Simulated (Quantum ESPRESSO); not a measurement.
# S K ELNES/XANES of NdS2 (P4/nmm) from DFT, part 2 of 2

Aim: the near-edge shape at the S K edge of NdS2 (P4/nmm), and what the core hole does to it.

Quantum ESPRESSO 7.5; X-ray absorption near-edge structure, plane-wave PAW LDA, one-electron final states by a Lanczos continued fraction.

So far. Step 10 (Spectrum with XCH, S atom 3): The total-energy difference is 2473.38 eV. One term is added: -16.82 eV, since the hole is spin-paired here and a spin-polarised one costs that much less in the free atom (computed apart). The photon energy is then 2456.56 eV. The functional leaves an error in such absolute values: in the free atom LDA prices this hole 9.1 eV below PBE (computed apart), and PBE is itself good to a few eV.

**14. Spectrum with XCH, S atom 5**

The input, xspectra.in:

```
&input_xspectra
   calculation='xanes_dipole', edge='K'
   prefix='x', outdir='tmp', xiabs=3, xe0=9.557
   xonly_plot=.false., x_save_file='xanes.sav'
   xniter=3000, xcheck_conv=20, xerror=0.005
   xcoordcrys=.false., xepsilon(1)=1, xepsilon(2)=0, xepsilon(3)=0
/
&plot
   xnepoint=413, xemin=-10, xemax=45, terminator=.true., cut_occ_states=.true.
   xgamma=0.4
/
&pseudos
   filecore='../S.wfc'
/
&cut_occ
   cut_desmooth=0.1, cut_stepl=0.05, cut_stepu=0.05, cut_ierror=1e-5
/
6 6 6 0 0 0
```

Command:

```
OMP_NUM_THREADS=1 mpirun --oversubscribe --bind-to none -np 4 xspectra.x -nk 4 -in xspectra.in > xspectra.out
```

Wall time 11 min (4 MPI ranks of Intel Xeon Platinum 8259CL at 2.50GHz (Skylake/Cascade Lake), shared host); peak memory 0.19 GiB.

The S K spectrum, S atom 5, excited-electron core hole (neutral cell) (energy from the energy zero of the input (xe0, at the border of filled and empty states); intensity scaled to a mean of 1 over the first 20 eV; the points at xe0, where the cut of filled states can leave a spike, are interpolated; polarised curves are means over the symmetry-equivalent atoms):

```
E (eV)  isotropic  ε ⊥ c  ε ∥ c
  -2.0       0.09   0.12   0.04
  -1.5       0.14   0.19   0.05
  -1.0       0.25   0.35   0.06
  -0.5       0.59   0.85   0.07
   0.0       1.20   1.75   0.10
   0.5       1.18   1.70   0.14
   1.0       0.68   0.91   0.21
   1.5       0.49   0.54   0.39
   2.0       0.47   0.38   0.65
   2.5       0.58   0.47   0.81
   3.0       0.80   0.59   1.21
   3.5       1.14   0.77   1.89
   4.0       1.46   1.04   2.32
   4.5       1.45   1.09   2.16
   5.0       1.15   0.84   1.77
   5.5       0.75   0.52   1.20
   6.0       0.53   0.43   0.73
   6.5       0.45   0.35   0.63
   7.0       0.48   0.33   0.79
   7.5       0.69   0.40   1.26
   8.0       0.87   0.54   1.53
   8.5       0.95   0.75   1.37
   9.0       1.04   0.94   1.24
   9.5       1.24   1.14   1.44
  10.0       1.37   1.16   1.80
  10.5       1.34   1.21   1.61
  11.0       1.40   1.45   1.31
  11.5       1.36   1.45   1.18
  12.0       1.24   1.43   0.86
  12.5       1.04   1.24   0.64
  13.0       0.85   0.99   0.55
  13.5       0.80   0.93   0.54
  14.0       0.82   0.92   0.60
  14.5       0.93   1.04   0.72
  15.0       1.12   1.21   0.94
  15.5       1.18   1.26   1.04
  16.0       1.37   1.50   1.12
  16.5       1.28   1.29   1.27
  17.0       1.14   1.05   1.30
  17.5       1.09   0.98   1.31
  18.0       1.03   0.92   1.23
  18.5       1.03   0.97   1.16
  19.0       1.00   0.94   1.12
  19.5       0.98   0.90   1.12
  20.0       0.98   0.90   1.14
  20.5       1.00   0.88   1.24
  21.0       0.99   0.85   1.26
  21.5       0.97   0.80   1.31
  22.0       1.01   0.81   1.40
  22.5       1.07   0.90   1.39
  23.0       1.03   0.93   1.23
  23.5       1.02   0.95   1.14
  24.0       0.98   0.99   0.96
  24.5       1.03   1.14   0.82
  25.0       1.09   1.25   0.78
  25.5       1.15   1.31   0.84
  26.0       1.22   1.38   0.89
  26.5       1.13   1.26   0.87
  27.0       1.11   1.25   0.81
  27.5       1.10   1.26   0.77
  28.0       1.23   1.41   0.87
  28.5       1.30   1.51   0.86
  29.0       1.29   1.55   0.79
  29.5       1.17   1.37   0.77
  30.0       1.00   1.14   0.73
  30.5       0.98   1.09   0.75
  31.0       0.98   1.13   0.68
  31.5       0.96   1.13   0.63
  32.0       0.97   1.08   0.75
```

Main maxima below 24 eV (height): 0.3 eV (1.52), 4.2 eV (1.51), 10.2 eV (1.38), 11.2 eV (1.44), 16.2 eV (1.38) and 22.6 eV (1.07). 

The total-energy difference is 2473.26 eV. With the free-atom term of -16.82 eV for this edge, the photon energy is 2456.44 eV.

**15. Another broadening**

The input, xspectra_plot.in:

```
&input_xspectra
   calculation='xanes_dipole', edge='K'
   prefix='x', outdir='tmp', xiabs=3, xe0=9.557
   xonly_plot=.true., x_save_file='xanes.sav'
   xniter=3000, xcheck_conv=20, xerror=0.005
   xcoordcrys=.false., xepsilon(1)=1, xepsilon(2)=0, xepsilon(3)=0
/
&plot
   xnepoint=413, xemin=-10, xemax=45, terminator=.true., cut_occ_states=.true.
   gamma_mode='variable', gamma_energy(1)=4, gamma_energy(2)=25, gamma_value(1)=0.3, gamma_value(2)=2.5
/
&pseudos
   filecore='../S.wfc'
/
&cut_occ
   cut_desmooth=0.1, cut_stepl=0.05, cut_stepu=0.05, cut_ierror=1e-5
/
6 6 6 0 0 0
```

Command:

```
OMP_NUM_THREADS=1 xspectra.x -in xspectra_plot.in > xspectra_plot.out
```

Elapsed: 7.9 s, on 1 MPI rank; peak memory 0.05 GiB.

With a Lorentzian half width 0.3 eV up to 4 eV, rising linearly to 2.5 eV at 25 eV, the maxima are 0.1 eV (2.11), 4.2 eV (1.63), 10.7 eV (1.25) and 16.2 eV (1.11).

**16. Supercell with XCH, S atom 3**

Another set-up is tried: occupations to [fd, 0.1].

The input, scf.in:

```
&control
   calculation='scf', prefix='x', pseudo_dir='../pp', outdir='tmp', tprnfor=.true.
/
&system
   ibrav=0, nat=12, ntyp=3, nbnd=58
   ecutwfc=44, ecutrho=250
   occupations='smearing', smearing='fd', degauss=0.1
/
&electrons
   conv_thr=1.2e-07, electron_maxstep=120
   mixing_beta=0.5
/
ATOMIC_SPECIES
Nd 1.0 Nd.lda-spdn-kjpaw.UPF
S0 1.0 S.lda-nl-kjpaw-1sch.UPF
S 1.0 S.lda-nl-kjpaw.UPF
CELL_PARAMETERS angstrom
  -4.02200000 4.02200000 0.00000000
  -4.02200000 -4.02200000 0.00000000
  4.02200000 0.00000000 8.03100000
ATOMIC_POSITIONS crystal
Nd   0.11350000 0.11350000 0.72700000
Nd   0.61350000 0.61350000 0.72700000
Nd   0.38650000 0.88650000 0.27300000
Nd   0.88650000 0.38650000 0.27300000
S0   0.93200000 0.93200000 0.36400000
S    0.43200000 0.43200000 0.36400000
S    0.56800000 0.06800000 0.63600000
S    0.06800000 0.56800000 0.63600000
S    0.00000000 0.50000000 0.00000000
S    0.50000000 0.00000000 0.00000000
S    0.00000000 0.00000000 0.00000000
S    0.50000000 0.50000000 0.00000000
K_POINTS automatic
5 5 5 0 0 0
```

Command:

```
OMP_NUM_THREADS=1 mpirun --oversubscribe --bind-to none -np 4 pw.x -nk 4 -in scf.in > scf.out
```

It took 86 s on 4 MPI ranks; peak memory 0.3 GiB; 5.7 min of CPU time.

The run finished. A setting was moved off its sound value on purpose, so it serves as a test and not as the result.

The fault put into the input: the smearing is far too wide.

**17. Spectrum with XCH, S atom 3**

xspectra.in, as its differences from that of step 14:

```diff
@@ -2,3 +2,3 @@
    calculation='xanes_dipole', edge='K'
-   prefix='x', outdir='tmp', xiabs=3, xe0=9.557
+   prefix='x', outdir='tmp', xiabs=2, xe0=10.0974
    xonly_plot=.false., x_save_file='xanes.sav'
@@ -17,2 +17,2 @@
 /
-6 6 6 0 0 0
+4 4 4 0 0 0
```

Command:

```
OMP_NUM_THREADS=1 mpirun --oversubscribe --bind-to none -np 4 xspectra.x -nk 4 -in xspectra.in > xspectra.out
```

Wall time 3.2 min (4 MPI ranks); peak memory 0.19 GiB.

The run finished. A setting was moved off its sound value on purpose, so it serves as a test and not as the result.

The fault put into the input: the smearing is far too wide.

This run also has another mesh (4×4×4 against 6×6×6), so the 13 % r.m.s. difference can't be laid on the changed setting alone. The highest intensity below 16 eV goes from 3.8 eV (1.89) to 4.0 eV (1.91).

```
E (eV)  first run  this run
  -2.0       0.05      0.04
  -0.5       0.10      0.08
   1.0       0.36      0.25
   2.5       1.17      1.05
   4.0       1.75      1.90
   5.5       0.79      1.02
   7.0       1.04      0.98
   8.5       1.29      1.18
  10.0       1.12      1.30
  11.5       0.97      1.04
  13.0       0.64      0.62
  14.5       0.76      0.78
  16.0       1.10      1.08
  17.5       1.18      1.28
  19.0       1.11      1.14
  20.5       1.00      1.03
  22.0       0.75      0.84
  23.5       0.78      0.82
  25.0       0.99      0.97
  26.5       0.92      0.90
  28.0       0.89      0.97
  29.5       0.78      0.89
  31.0       0.74      0.71
```

**18. With and without the hole**

Both curves are counted from their own zero, so only the shift of weight within the empty states shows.

```
E (eV)  no hole   XCH
  -2.0     0.04  0.05
  -1.0     0.05  0.07
   0.0     0.14  0.17
   1.0     0.22  0.36
   2.0     0.28  0.98
   3.0     0.67  1.48
   4.0     1.02  1.75
   5.0     1.80  0.95
   6.0     1.54  0.70
   7.0     0.90  1.04
   8.0     0.96  1.24
   9.0     1.34  1.35
  10.0     1.29  1.12
  11.0     1.60  1.00
  12.0     1.28  0.81
  13.0     1.02  0.64
  14.0     0.72  0.66
  15.0     0.65  0.81
  16.0     0.79  1.10
  17.0     0.99  1.21
  18.0     1.27  1.15
  19.0     1.16  1.11
  20.0     1.17  1.04
  21.0     1.19  0.96
  22.0     1.10  0.75
  23.0     0.93  0.74
  24.0     0.83  0.88
  25.0     0.91  0.99
  26.0     0.99  0.93
  27.0     1.00  0.91
  28.0     0.87  0.89
  29.0     0.86  0.86
  30.0     0.85  0.74
  31.0     0.84  0.74
  32.0     0.76  0.87
```

With each curve scaled to its own mean, the area from −2 to 6 eV with the hole is 6.1 against 5.0, and the centre of weight from −1 to 20 eV moves by -0.6 eV: the hole pulls the absorber's empty states down.

**19. Site by site**

```
atom                                                   surroundings  onset shift (eV)  energy of the highest intensity below 16 eV
   3  1 Nd at 2.92 Å and 4 Nd at 2.94 Å (5-fold, site symmetry 4mm)             +0.00                                          3.8
   5  4 S at 2.84 Å and 4 Nd at 2.98 Å (8-fold, site symmetry -4m2)             -0.12                                          0.3
```

On one energy scale, from the first site's zero:

```
E (eV)  atom 3  atom 5
  -2.0    0.05    0.10
  -1.0    0.07    0.30
   0.0    0.17    1.33
   1.0    0.36    0.62
   2.0    0.98    0.49
   3.0    1.48    0.87
   4.0    1.75    1.50
   5.0    0.95    1.04
   6.0    0.70    0.50
   7.0    1.04    0.52
   8.0    1.24    0.89
   9.0    1.35    1.08
  10.0    1.12    1.38
  11.0    1.00    1.43
  12.0    0.81    1.22
  13.0    0.64    0.83
  14.0    0.66    0.83
  15.0    0.81    1.14
  16.0    1.10    1.38
  17.0    1.21    1.12
  18.0    1.15    1.02
  19.0    1.11    0.99
  20.0    1.04    0.98
  21.0    0.96    0.98
  22.0    0.75    1.02
  23.0    0.74    1.02
  24.0    0.88    0.99
  25.0    0.99    1.09
  26.0    0.93    1.21
  27.0    0.91    1.10
  28.0    0.89    1.26
  29.0    0.86    1.28
  30.0    0.74    0.99
  31.0    0.74    0.98
  32.0    0.87    1.00
```

**20. Summary of results**

```yaml
absorber_and_edge: S K, atom 3 of the ground-state input (counted from 1)
surroundings: 1 Nd at 2.92 Å and 4 Nd at 2.94 Å (5-fold, site symmetry 4mm)
highest_intensity_below_16_ev: 3.8 eV above the zero, height 1.89
photon_energy_of_the_zero_with_the_added_terms: 2456.6 eV (raw 2473.4 eV; LDA puts this hole about 9 eV below PBE, itself good to a few eV)
```

The S K edge of atom 3, with 1 Nd at 2.92 Å and 4 Nd at 2.94 Å (5-fold, site symmetry 4mm), has its highest intensity of the first 16 eV at 3.8 eV above the zero, near 2460 eV in photon energy (LDA puts this hole about 9 eV below PBE, itself good to a few eV), 1.9 times the mean level of the first 20 eV (Lorentzian half width 0.4 eV). The S K spectra of the 2 sites differ in shape by up to 34 % r.m.s. after the best shift, and their zeros spread over 0.12 eV. With each curve scaled to its own mean, the area from −2 to 6 eV with the hole is 6.1 against 5.0, and the centre of weight from −1 to 20 eV moves by -0.6 eV: the hole pulls the absorber's empty states down. At the S K edge of atom 3 polarisation matters most near 3.1 eV, where the curves differ by 0.5 on this scale. The run has no spin polarisation, although Nd can carry a moment. Lanthanide 4f electrons are frozen in the core. The unit cell's mesh shows no gap over 0.35 eV. That is right for a metallic compound; for a small-gap or correlated insulator it would be the fault of the functional or of the assumed magnetic order, and the hole would be screened too well. The holes are only 5.7 Å apart, so the shape is probably not converged with cell size; no larger cell was run here. The structure is a published determination, not relaxed.

[Logs are printed without paths, hosts, clocks, repeated set-up lines and the standing remarks that a program may print on its own settings, such as how far it seeks lower states.]

[Hosts, paths, dates, database ids (printed as entryN), source tags and the programs' standing remarks are cut or masked in the printed files.]

[Lists of maxima count a maximum above −3 eV only where it reaches 4 % of the highest in the window and stands out from its surroundings by 2 % of it (1.5 % where it reaches 55 %); shoulders and weaker maxima are passed over, and of the rest the first, up to two pre-edge ones and the few strongest are named.]
